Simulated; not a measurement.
## SiO2: band edges, effective masses and transport

Aim: where do the bands of SiO2 have their extrema, how heavy are electrons and holes, and what Seebeck coefficient follows?

Main program and level: unnamed code; DFT PBEsol, scalar-relativistic, plane waves, PAW; PAW set soft_1.

### 1. Starting point

The structure is trigonal, space group P3_121 (No. 152). The conventional cell has a = 4.915 Å, b = 4.915 Å, c = 5.431 Å, α = 90.00°, β = 90.00°, γ = 120.00°. Nearest to Si lie 4 O at 1.61 to 1.62 Å. O has 2 Si at 1.61 to 1.62 Å nearest. Farther neighbours and most contacts between anions are not listed.

### 2. A first look on a coarse mesh

A coarse mesh with broad smearing shows cheaply whether there is a gap and how far the cell is from rest. The later settings follow from it.

input.yaml

```yaml
crystal:
  lattice:
    - [4.9149661767, 0.0, 0.0]
    - [-2.4574830884, 4.2564855678, 0.0]
    - [0.0, 0.0, 5.43130114]
  atoms:
    - { symbol: Si, position: [0.53108859, 0.53108859, 0.0] }
    - { symbol: Si, position: [0.0, 0.46891141, 0.66666667] }
    - { symbol: Si, position: [0.46891141, 0.0, 0.33333333] }
    - { symbol: O, position: [0.26922311, 0.41339429, 0.78489098] }
    - { symbol: O, position: [0.58660571, 0.85582882, 0.11822431] }
    - { symbol: O, position: [0.14417118, 0.73077689, 0.45155765] }
    - { symbol: O, position: [0.41339429, 0.26922311, 0.21510902] }
    - { symbol: O, position: [0.73077689, 0.14417118, 0.54844235] }
    - { symbol: O, position: [0.85582882, 0.58660571, 0.88177569] }
kpoints:
  mp_grid: { grid: [6, 6, 4] }
hamiltonian:
  xc: pbesol
  pseudopotentials: { kind: paw, paw: { folder: soft_1 }, xc_functional: pbe }
scf:
  occupations: { method: gaussian, width: 0.1 }
output:
  forces: true
  stress: true
  eigenvalues: true
basis:
  ecutwfc: 600.0
```

Command:

```bash
dft run input.yaml --threads 4 --pin off --max-ram 10240MiB --backend cpu --events-out ev --progress --plain --runs-dir out
```

Numbers of over 12 decimals in the logs are rounded to 6 here.

The program printed:

```text
Engine: dft, aarch64-unknown-linux-gnu
Pseudopotentials: kind: paw
Pseudopotential: Si, paw, valence charge 4, recommended cutoff 420 eV (normal), soft_1/Si.paw
Pseudopotential: O, paw, valence charge 6, recommended cutoff 420 eV (normal), soft_1/O.paw
Functional definition: PBEsol
  exchange = pbesol_x
  correlation = pbesol_c
Crystal: 9 atoms, lattice volume = 113.625 Å³
Basis set: ecut = 600 eV, 3753 PW (Γ), exchange–correlation on 80×80×90 points (8 copies of the dense FFT grid, shifted against one another)
Bands: 33, of which v1, the nominal top of the filled ones, is band 24 counted from 1 (23 counted from 0)
Symmetry: 6 space group operations
Space group: P3121 (ITA 152), of the structure as read, at distance tolerance 4.8e-5 Å
k-points: 24 of 144 (time reversal used)
Non-local potential: Si, projectors of the file, l = 0: 2, l = 1: 2, l = 2: 1
Non-local potential: O, projectors of the file, l = 0: 2, l = 1: 2, l = 2: 1
PAW form: soft (Blöchl's): semilocal exchange-correlation on the pseudo side does not see the compensation charge
PAW frozen core: Si, regenerated for the run's functional, and the local potential with it (the file was generated under x = pbe(κ = 0.804, μ = 0.219515), c = pbe(β = 0.066725))
PAW frozen core: O, regenerated for the run's functional, and the local potential with it (the file was generated under x = pbe(κ = 0.804, μ = 0.219515), c = pbe(β = 0.066725))
PAW one-centre angular grid: Si, 110 points (default); XC on 64 Gauss nodes
PAW one-centre angular grid: O, 110 points (default); XC on 64 Gauss nodes
Initial density: superposition of atomic densities (chi_scale 0.1, normalization cell, long waves kept (reshape's long-wave potential 0.01 eV rms))
Initial wavefunctions: pseudopotential atomic-orbital guess
Functional: x = pbesol(κ = 0.804, μ = 0.123457), c = pbesol(β = 0.046)
SCF iter   1: F=—  HF=-5244.331296 eV  |F-HF|=—  |Δ(HF+E_count)|=         —  Δρ=1.24e-1  dr2=1.58e1  ethr=3.10e-3  ⟨swp⟩=6.9  Hψ=4260  notcnv=0  defer=6
preconditioner: auto → Resta (q_TF=auto, 2.363 Å⁻¹)  ε∞=2.8  [insulator: Δε(μ)=7.123 eV  Ē_g=17.982 eV  σ=0.100 eV  W_gap=1.00  n_scr=22 (ndim 8)  ℏωp=24.1 eV  f_vac=0.003  D(μ)=0.00/eV (n_scr^D=0)  ε∞_Penn≈2.8]
SCF iter   2: F=—  HF=-5239.987664 eV  |F-HF|=—  |Δ(HF+E_count)|=    4.34e0  Δρ=4.29e-2  dr2=8.83e-1  ethr=3.10e-3  ⟨swp⟩=3.3  Hψ=1872  notcnv=0  defer=64
SCF iter   3: F=—  HF=-5239.889749 eV  |F-HF|=—  |Δ(HF+E_count)|=   9.79e-2  Δρ=2.06e-2  dr2=2.69e-1  ethr=1.84e-3  ⟨swp⟩=2.0  Hψ=872  notcnv=0  defer=64
SCF iter   4: F=—  HF=-5239.885952 eV  |F-HF|=—  |Δ(HF+E_count)|=   3.80e-3  Δρ=1.59e-3  dr2=2.62e-3  ethr=5.60e-4  ⟨swp⟩=3.0  Hψ=1452  notcnv=0  defer=64
SCF iter   5: F=—  HF=-5239.890608 eV  |F-HF|=—  |Δ(HF+E_count)|=   4.66e-3  Δρ=3.77e-4  dr2=1.98e-4  ethr=5.45e-6  ⟨swp⟩=2.0  Hψ=1204  notcnv=0  defer=40
automatic band count: iteration 5 solves 32 bands in place of 33: the levels show a gap, and the empty bands left out lie too high to hold charge; the band table lists the bands solved (type scf.n_extra_bands for more)
SCF iter   6: F=—  HF=-5239.890877 eV  |F-HF|=—  |Δ(HF+E_count)|=   2.69e-4  Δρ=9.14e-5  dr2=1.39e-5  ethr=4.12e-7  ⟨swp⟩=2.0  Hψ=1138  notcnv=0  defer=40
SCF iter   7: F=—  HF=-5239.890909 eV  |F-HF|=—  |Δ(HF+E_count)|=   3.16e-5  Δρ=1.49e-5  dr2=2.49e-7  ethr=2.90e-8  ⟨swp⟩=2.0  Hψ=1344  notcnv=0  defer=40
SCF iter   8: F=-5239.890909 eV  HF=-5239.890909 eV  |F-HF|=1.14e-8  |Δ(HF+E_count)|=   6.75e-7  Δρ=3.28e-6  dr2=1.28e-8  ethr=2.08e-10  ⟨swp⟩=13.8  Hψ=4604  notcnv=0
SCF 1 converged in 8 iterations: F = -5239.890909 eV  dr2 = 1.28e-8
  greatest PAW one-centre occupation: 0.859 electrons in one spin orbital (limit 2), on the O atom at site 4 (counted from 0), in its partial waves of l = 0
SCF converged after 8 iterations
Free energy (F): -5239.890909 eV
Harris-Foulkes:  -5239.890909 eV  (|F-HF|=1.14e-8)
Internal energy: -5239.890909 eV  (E = F + TS)
E sigma→0 (E₀):  -5239.890909 eV
Fermi energy:    5.297864 eV
--- Per-component energies (eV) ---
  E_band       = -211.635778
  E_kinetic    = 1163.681022
  E_local      = -2923.769072  (includes V_loc(G=0)·N_el)
  E_nonlocal   = 383.920616
  E_hartree    = 1065.524323
  E_xc         = -595.533249
  E_vxc        = -692.366534  (∫ρ·V_xc dr)
  E_paw        = -2442.640651  (= ΣΔE_a)
  E_vpaw       = -274.150218  (= ΣTr[D̂ρ^β])
  E_aug_tail   = 0.001228  (compensation charges beyond the density's cutoff)
  E_ewald      = -1891.381536
  E_core_change = 0.306410  (= ΣΔE_core)
  E_smearing   = -0.000000  (= −TS)
  E_closure    = 0.000000  (closes the sum)
  Σ components = -5239.890909   (vs F -5239.890909, Δ=0.00e0)
--- Forces (eV/Å), atoms counted from 1 ---
  atom   1  Si    -0.01411308    -0.02444456     0.00000000
  atom   2  Si    -0.01411308     0.02444456     0.00000000
  atom   3  Si     0.02822615     0.00000000     0.00000000
  atom   4  O      0.06216480    -0.15018721    -0.09280291
  atom   5  O      0.09898354     0.12892990    -0.09280291
  atom   6  O     -0.16114834     0.02125731    -0.09280291
  atom   7  O     -0.16114834    -0.02125731     0.09280291
  atom   8  O      0.09898354    -0.12892990     0.09280291
  atom   9  O      0.06216480     0.15018721     0.09280291
  max |Σ_I F_I| component: 5.55e-17 eV/Å
--- Stress (GPa, compression-positive) ---
        2.795391       0.000000       0.000000
        0.000000       2.795391      -0.000000
        0.000000      -0.000000       2.500688
  P = ⅓ Tr σ = 2.6972 GPa (26.972 kbar)
--- Band table (eV; the first three rows and the last of 24) ---
  k-point 0: bands = [... 20 lower, 1.3736, 1.6878, 2.0741, 2.0741, 8.2129, 11.5199, 11.5199, 11.9916, ... 4 higher]
  k-point 1: bands = [... 20 lower, 1.3094, 1.8401, 2.1616, 2.2860, 8.8140, 11.3376, 11.4709, 11.4769, ... 4 higher]
  k-point 2: bands = [... 20 lower, 1.1840, 2.1616, 2.1616, 2.2925, 10.1675, 10.1675, 11.2562, 11.9263, ... 4 higher]
  k-point 23: bands = [... 20 lower, 1.4450, 1.6202, 1.8033, 1.8033, 11.2148, 11.9986, 11.9986, 12.3032, ... 4 higher]
```

Wall time 3 s (4 threads of Arm Neoverse V2, shared host); peak memory 0.46 GiB; 10 s of CPU time.

A gap read on the k-mesh alone can miss the band edges.

This step gave:

```yaml
free_energy: -5239.8909 eV
pressure: 2.697 GPa
energy_per_atom: -582.2101 eV
volume_per_atom: 12.63 Å³/atom
vbm_k: 0.3333, 0.3333, 0
cbm_k: 0, 0, 0
gap_on_the_ground_state_mesh: 5.831 eV
direct_gap_on_the_ground_state_mesh: 6.139 eV
```

Force by atom:

| atom | x (eV/Å) | y (eV/Å) | z (eV/Å) | size |
| --- | --- | --- | --- | --- |
| Si1 | -0.014 | -0.024 | 0.000 | 0.028 |
| Si2 | -0.014 | 0.024 | 0.000 | 0.028 |
| Si3 | 0.028 | 0.000 | 0.000 | 0.028 |
| O4 | 0.062 | -0.150 | -0.093 | 0.187 |
| O5 | 0.099 | 0.129 | -0.093 | 0.187 |
| O6 | -0.161 | 0.021 | -0.093 | 0.187 |
| O7 | -0.161 | -0.021 | 0.093 | 0.187 |
| O8 | 0.099 | -0.129 | 0.093 | 0.187 |
| O9 | 0.062 | 0.150 | 0.093 | 0.187 |

The cell starts compressed (2.7 GPa), and the mesh shows a gap of 5.83 eV.

### 3. Relaxation

Band edges move by tens of meV for each per cent of volume, so cell and ions are relaxed before anything is read from the bands.

Changes to input.yaml since step 2:

```diff
@@ -21,3 +21,3 @@
 scf:
-  occupations: { method: gaussian, width: 0.1 }
+  occupations: { method: gaussian, width: 0.02 }
 output:
@@ -26,3 +26,12 @@
   eigenvalues: true
+  write_density: true
+  write_potential: true
+  elf: true
+  volumetric_format: npy
 basis:
   ecutwfc: 600.0
+relax:
+  adjacent_minimum: "off"
+  f_tol: 0.005
+  max_steps: 80
+  cell: { stress_tol: 0.05 }
```

The program printed:

```text
[...]
Crystal: 9 atoms, lattice volume = 113.625 Å³
Basis set: ecut = 600 eV, 3753 PW (Γ), exchange–correlation on 80×80×90 points (8 copies of the dense FFT grid, shifted against one another)
Bands: 33, of which v1, the nominal top of the filled ones, is band 24 counted from 1 (23 counted from 0)
Symmetry: 6 space group operations
[...]
k-points: 24 of 144 (time reversal used)
[...]
SCF iter   1: F=—  HF=-5244.330983 eV  |F-HF|=—  |Δ(HF+E_count)|=         —  Δρ=1.24e-1  dr2=1.58e1  ethr=3.10e-3  ⟨swp⟩=7.1  Hψ=4169  notcnv=0
[...]
SCF iter   8: F=-5239.890909 eV  HF=-5239.890909 eV  |F-HF|=1.10e-8  |Δ(HF+E_count)|=   6.72e-7  Δρ=3.40e-6  dr2=1.36e-8  ethr=2.08e-10  ⟨swp⟩=20.1  Hψ=7465  notcnv=0
SCF 1 converged in 8 iterations: F = -5239.890909 eV  dr2 = 1.36e-8
[...]
relax step   1: F+E_penalty+E_count = -5239.89090927 eV  Δ(F+E_penalty+E_count) = +0.000e0 eV  max|allowed force component| = 1.612e-1 eV/Å  Δτ_max = 0.0000 Å  P = +2.697 GPa  Ω = 113.625 Å³  (8 SCF iters, dr2 threshold 1.00e-7 eV, accepted)
Crystal: 9 atoms, lattice volume = 114.400 Å³
Basis set: ecut = 600 eV, 3801 PW (Γ), exchange–correlation on 80×80×90 points (8 copies of the dense FFT grid, shifted against one another)
[...]
iter 1 solved again at ethr=6.28e-6 eV; its pass at ethr=3.10e-3 eV (dr2=3.02e-3 eV) is discarded
[...]
SCF iter   5: F=-5239.900647 eV  HF=-5239.900647 eV  |F-HF|=1.09e-7  |Δ(HF+E_count)|=   2.27e-6  Δρ=5.17e-6  dr2=3.67e-8  ethr=1.87e-9  ⟨swp⟩=13.2  Hψ=6856  notcnv=0
SCF 2 converged in 5 iterations: F = -5239.900647 eV  dr2 = 3.67e-8
[...]
relax step   2: F+E_penalty+E_count = -5239.90064709 eV  Δ(F+E_penalty+E_count) = -9.738e-3 eV  max|allowed force component| = 9.981e-2 eV/Å  Δτ_max = 0.0017 Å  P = +1.441 GPa  Ω = 114.400 Å³  energy of the carried Pulay correction = -1.105e-4 eV  (5 SCF iters, dr2 threshold 9.00e-7 eV, accepted)
Crystal: 9 atoms, lattice volume = 115.316 Å³
Basis set: ecut = 600 eV, 3837 PW (Γ), exchange–correlation on 80×80×90 points (8 copies of the dense FFT grid, shifted against one another)
[...]
SCF iter   5: F=-5239.904983 eV  HF=-5239.904982 eV  |F-HF|=1.76e-7  |Δ(HF+E_count)|=   3.44e-6  Δρ=6.59e-6  dr2=5.87e-8  ethr=1.87e-9  ⟨swp⟩=13.5  Hψ=7036  notcnv=0
SCF 3 converged in 5 iterations: F = -5239.904983 eV  dr2 = 5.87e-8
relax step   3: F+E_penalty+E_count = -5239.90498258 eV  Δ(F+E_penalty+E_count) = -4.335e-3 eV  max|allowed force component| = 2.592e-2 eV/Å  Δτ_max = 0.0027 Å  P = -0.008 GPa  Ω = 115.316 Å³  energy of the carried Pulay correction = -2.402e-4 eV  (5 SCF iters, dr2 threshold 9.00e-7 eV, accepted)
[...]
relax step   4: F+E_penalty+E_count = -5239.90511081 eV  Δ(F+E_penalty+E_count) = -1.282e-4 eV  max|allowed force component| = 1.905e-2 eV/Å  Δτ_max = 0.0007 Å  P = -0.050 GPa  Ω = 115.332 Å³  energy of the carried Pulay correction = -2.425e-4 eV  (4 SCF iters, dr2 threshold 4.20e-8 eV, accepted)
[...]
relax step   5: F+E_penalty+E_count = -5239.90528140 eV  Δ(F+E_penalty+E_count) = -1.706e-4 eV  max|allowed force component| = 1.229e-2 eV/Å  Δτ_max = 0.0058 Å  P = -0.021 GPa  Ω = 115.513 Å³  energy of the carried Pulay correction = -2.679e-4 eV  (5 SCF iters, dr2 threshold 3.68e-8 eV, accepted)
[...]
relax step   6: F+E_penalty+E_count = -5239.90537440 eV  Δ(F+E_penalty+E_count) = -9.301e-5 eV  max|allowed force component| = 3.616e-4 eV/Å  Δτ_max = 0.0017 Å  P = -0.002 GPa  Ω = 115.469 Å³  energy of the carried Pulay correction = -2.618e-4 eV  (5 SCF iters, dr2 threshold 1.85e-8 eV, accepted)
[...]
SCF iter   1: F=—  HF=-5239.905610 eV  |F-HF|=—  |Δ(HF+E_count)|=         —  Δρ=4.17e-5  dr2=6.10e-8  ethr=2.29e-7  ⟨swp⟩=4.1  Hψ=7145  notcnv=0
eigensolver tolerance schedule: the retry pair's looser diagonalisation over-reported the residual by 1799.54 of it (diagonalisation noise at 0.15 of the residual, at the tolerance the schedule requests for it); recorded, not acted on — ethr = c·dr2/N_el stays at c = 1.0e-1
[...]
SCF iter   2: F=—  HF=-5239.905649 eV  |F-HF|=—  |Δ(HF+E_count)|=   3.90e-5  Δρ=2.11e-5  dr2=1.68e-8  ethr=1.27e-10  ⟨swp⟩=3.0  Hψ=1844  notcnv=0
[...]
SCF iter   4: F=-5239.905662 eV  HF=-5239.905662 eV  |F-HF|=1.40e-9  |Δ(HF+E_count)|=  8.20e-10  Δρ=2.93e-7  dr2=7.87e-11  ethr=1.00e-12  ⟨swp⟩=8.6  Hψ=4327  notcnv=0
SCF 7 converged in 4 iterations: F = -5239.905662 eV  dr2 = 7.87e-11
relax step   7: F+E_penalty+E_count = -5239.90566175 eV  Δ(F+E_penalty+E_count) = -2.873e-4 eV  max|allowed force component| = 3.853e-4 eV/Å  Δτ_max = 0.0000 Å  P = -0.001 GPa  Ω = 115.469 Å³  stress off target by 3.92e-3 GPa  SCF on the basis re-selected at this cell (its energy is not comparable with the rows above)  (4 SCF iters)
basis re-selected at this cell: Δ(F+E_penalty+E_count) = -2.873e-4 eV, ΔP = +0.001 GPa vs the last step (what re-selecting the basis moved, of the pressure what is left beyond the Pulay correction that the steps carried, after the strain that the cell walked since its last selection, with what the two solves' SCF thresholds leave and, on support functions, any second-order correction that the steps lacked; it is no m [...]
SCF converged after 4 iterations
Free energy (F): -5239.905662 eV
[...]
Internal energy: -5239.905662 eV  (E = F + TS)
E sigma→0 (E₀):  -5239.905662 eV
Fermi energy:    5.101278 eV
[...]
--- Forces (eV/Å), atoms counted from 1 ---
  atom   1  Si    -0.00017100    -0.00029617     0.00000000
  atom   2  Si    -0.00017100     0.00029617    -0.00000000
  atom   3  Si     0.00034199     0.00000000     0.00000000
  atom   4  O      0.00011306    -0.00009442     0.00038526
  atom   5  O      0.00002524     0.00014513     0.00038526
  atom   6  O     -0.00013830    -0.00005070     0.00038526
  atom   7  O     -0.00013830     0.00005070    -0.00038526
  atom   8  O      0.00002524    -0.00014513    -0.00038526
  atom   9  O      0.00011306     0.00009442    -0.00038526
  max |Σ_I F_I| component: 3.76e-17 eV/Å
--- Stress (GPa, compression-positive) ---
        0.000990       0.000000       0.000000
        0.000000       0.000990       0.000000
        0.000000       0.000000      -0.003915
  P = ⅓ Tr σ = -0.0006 GPa (-0.006 kbar)
--- Band table (eV; the first three rows and the last of 24) ---
  k-point 0: bands = [... 20 lower, 1.2390, 1.5565, 1.9277, 1.9277, 7.9621, 11.2983, 11.2983, 11.7435, ... 5 higher]
  k-point 1: bands = [... 20 lower, 1.1661, 1.7073, 2.0179, 2.1428, 8.5609, 11.1556, 11.1946, 11.2549, ... 5 higher]
  k-point 2: bands = [... 20 lower, 1.0365, 2.0233, 2.0233, 2.1513, 9.9094, 9.9094, 11.0504, 11.7370, ... 5 higher]
  k-point 23: bands = [... 20 lower, 1.3167, 1.4848, 1.6672, 1.6672, 10.8632, 11.7563, 11.7563, 12.0608, ... 5 higher]
--- Relaxed structure (6 steps of the walk, 6 accepted, 1 SCFs on fresh bases) ---
  F+E_penalty+E_count = -5239.90566175 eV   max|allowed force component| = 3.853e-4 eV/Å   (the final SCF, on the basis selected at the relaxed cell)
  cell:  # Å, volume = 115.4695 Å³
    - [4.949706, 2.9071553581089858e-11, 1.430681305010201e-18]
    - [-2.474853, 4.286571, -1.4306813050004974e-18]
    - [1.5809795476738837e-18, -9.127789674080466e-19, 5.442242]
  atoms:
    - { symbol: Si, position: [0.529567, 0.529567, 0] }
    - { symbol: Si, position: [2.7613616148711547e-17, 0.470433, 0.666667] }
    - { symbol: Si, position: [0.470433, 0, 0.333333] }
    - { symbol: O, position: [0.266816, 0.412563, 0.785615] }
    - { symbol: O, position: [0.587437, 0.854253, 0.118949] }
    - { symbol: O, position: [0.145747, 0.733184, 0.452282] }
    - { symbol: O, position: [0.412563, 0.266816, 0.214385] }
    - { symbol: O, position: [0.733184, 0.145747, 0.547718] }
    - { symbol: O, position: [0.854253, 0.587437, 0.881051] }
```

Elapsed: 20 s, on 4 threads; peak memory 0.52 GiB; 78 s of CPU time.

Relaxation path:

| step | energy less that of the first step (eV) | largest force component (eV/Å) | pressure (GPa) | volume (Å³) |
| --- | --- | --- | --- | --- |
| 1 | 0.0000 | 0.1611 | 2.70 | 113.63 |
| 2 | -0.0097 | 0.0998 | 1.44 | 114.40 |
| 3 | -0.0141 | 0.0259 | -0.01 | 115.32 |
| 4 | -0.0142 | 0.0191 | -0.05 | 115.33 |
| 5 | -0.0144 | 0.0123 | -0.02 | 115.51 |
| 6 | -0.0145 | 0.0004 | 0.00 | 115.47 |
| 7* | -0.0148 | 0.0004 | 0.00 | 115.47 |

Relaxation steps marked * repeat the geometry before them on a plane-wave basis chosen anew for their cell, so energy and pressure can jump there.

Forces are held to the 6 operations that the run works with; a distortion that breaks them can't arise in this run.

| conventional cell, symmetrised | before | after | change |
| --- | --- | --- | --- |
| a (Å) | 4.915 | 4.950 | +0.7 % |
| b (Å) | 4.915 | 4.950 | +0.7 % |
| c (Å) | 5.431 | 5.442 | +0.2 % |
| volume (Å³/atom) | 12.63 | 12.83 | +1.6 % |

The atoms that moved most (Å, as changes of fractional coordinates times the final cell):

| atom | dx | dy | dz | length |
| --- | --- | --- | --- | --- |
| O9 | -0.010 | 0.004 | -0.004 | 0.011 |
| O5 | 0.008 | -0.007 | 0.004 | 0.011 |
| O4 | -0.010 | -0.004 | 0.004 | 0.011 |
| O7 | 0.002 | -0.010 | -0.004 | 0.011 |
| O6 | 0.002 | 0.010 | 0.004 | 0.011 |
| O8 | 0.008 | 0.007 | -0.004 | 0.011 |
| Si3 | 0.008 | 0.000 | 0.000 | 0.008 |
| Si2 | -0.004 | 0.007 | 0.000 | 0.008 |

Numbers from this step:

```yaml
free_energy: -5239.9057 eV
pressure: -6.45e-4 GPa
energy_per_atom: -582.2117 eV
volume_per_atom: 12.83 Å³/atom
gap_on_the_ground_state_mesh: 5.722 eV
direct_gap_on_the_ground_state_mesh: 6.034 eV
```

ELF in the ac plane at fractional y = 0.000, with atoms of Si within 0.2 Å of it. It is the smooth field of the valence electrons, not physical close to the nuclei.

Values, 15 rows by 14 columns, each cell a mean:
```
0.00 0.00 0.01 0.01 0.01 0.01 0.06 0.23 0.46 0.54 0.46 0.24 0.05 0.01
0.01 0.01 0.00 0.00 0.00 0.00 0.01 0.04 0.07 0.09 0.07 0.03 0.01 0.00
0.01 0.01 0.00 0.00 0.00 0.00 0.01 0.01 0.02 0.03 0.02 0.01 0.01 0.00
0.01 0.01 0.00 0.00 0.01 0.01 0.03 0.13 0.26 0.32 0.25 0.12 0.02 0.01
0.00 0.00 0.01 0.02 0.02 0.03 0.09 0.36 0.63 0.72 0.66 0.44 0.13 0.01
0.00 0.01 0.05 0.10 0.11 0.07 0.16 0.50 0.77 0.84 0.82 0.68 0.33 0.04
0.01 0.04 0.16 0.29 0.28 0.16 0.22 0.56 0.79 0.83 0.84 0.74 0.43 0.06
0.01 0.07 0.22 0.36 0.42 0.29 0.23 0.53 0.78 0.80 0.78 0.65 0.34 0.04
0.01 0.04 0.12 0.24 0.34 0.23 0.15 0.29 0.56 0.61 0.49 0.31 0.12 0.01
0.01 0.02 0.06 0.12 0.18 0.13 0.27 0.23 0.19 0.24 0.15 0.07 0.03 0.01
0.01 0.03 0.08 0.17 0.25 0.17 0.18 0.23 0.37 0.42 0.30 0.17 0.06 0.01
0.01 0.06 0.18 0.32 0.41 0.28 0.18 0.43 0.72 0.75 0.68 0.52 0.24 0.03
0.01 0.06 0.21 0.35 0.36 0.23 0.24 0.56 0.79 0.82 0.82 0.72 0.41 0.05
0.01 0.02 0.10 0.19 0.18 0.10 0.18 0.54 0.78 0.84 0.84 0.73 0.40 0.05
0.00 0.01 0.02 0.04 0.05 0.04 0.13 0.45 0.73 0.81 0.77 0.59 0.23 0.02
```
Columns run along a (4.9 Å), rows up along c (5.4 Å). Atoms in or near the plane, at fractional coordinates: Si at (0.47, 0.33).

Valence density in the ac plane at fractional y = 0.000, with atoms of Si within 0.2 Å of it. It is the smooth field of the valence electrons, not physical close to the nuclei.

Ten even steps from '0' (0.0 e/Å³) to '9' (1.6 e/Å³), each cell a mean:
```
00000000000000
00000000000000
00000000000000
00000000000000
00000000121000
00000001464100
00000013696200
00011123674100
00011112332000
00011101121000
00011111221000
00011113553100
00001113795200
00000012585200
00000001232100
```
Columns run along a (4.9 Å), rows up along c (5.4 Å). Atoms in or near the plane, at fractional coordinates: Si at (0.47, 0.33).

Electrostatic potential energy in the ac plane at fractional y = 0.000, with atoms of Si within 0.2 Å of it. With pseudopotentials it is smooth inside the atoms' cores, unlike the true potential.

Ten even steps from '_' (-29 eV) to '@' (10 eV), each cell a mean:
```
@@@@@@@@@@@@@@@@@@@@@@@@@@@@
@@@@@@@@@@@@@@@@@@@@@@@@@@@@
@@@@@@@@@@@@@@@@@@@@@@@@@@@@
@@@@@@@@@@@@@@@@@@@@@@@@@@@@
@@@@@@@@@@@@@@@@@@@@@@@@@@@@
@@@@@@@@@@@@@@@@%%##%%@@@@@@
@@@@@@@@@@%%%%##**--**@@@@@@
@@@@@@@@##++----++++%%@@@@@@
@@@@@@%%++______..**%%@@@@@@
@@@@@@%%==__++--__++%%@@@@@@
@@@@@@%%==__::..__**%%@@@@@@
@@@@@@%%##--__..==**%%@@@@@@
@@@@@@@@%%##****++==##@@@@@@
@@@@@@@@@@@@%%%%##++##@@@@@@
@@@@@@@@@@@@@@@@@@%%@@@@@@@@
```
Columns run along a (4.9 Å; values clipped at the 3rd and 97th percentile), rows up along c (5.4 Å). Atoms in or near the plane, at fractional coordinates: Si at (0.47, 0.33).

(Part 1 of 3 ends here.)

[Launcher and loader lines and one remark on files are left out of these logs.]

[Logs are printed without paths, hosts, clocks, repeated set-up lines and the standing remarks that a program may print on its own settings, such as how far it seeks lower states.]

[Hosts, paths, dates, database ids (printed as entryN), source tags and the programs' standing remarks are cut or masked in the printed files.]
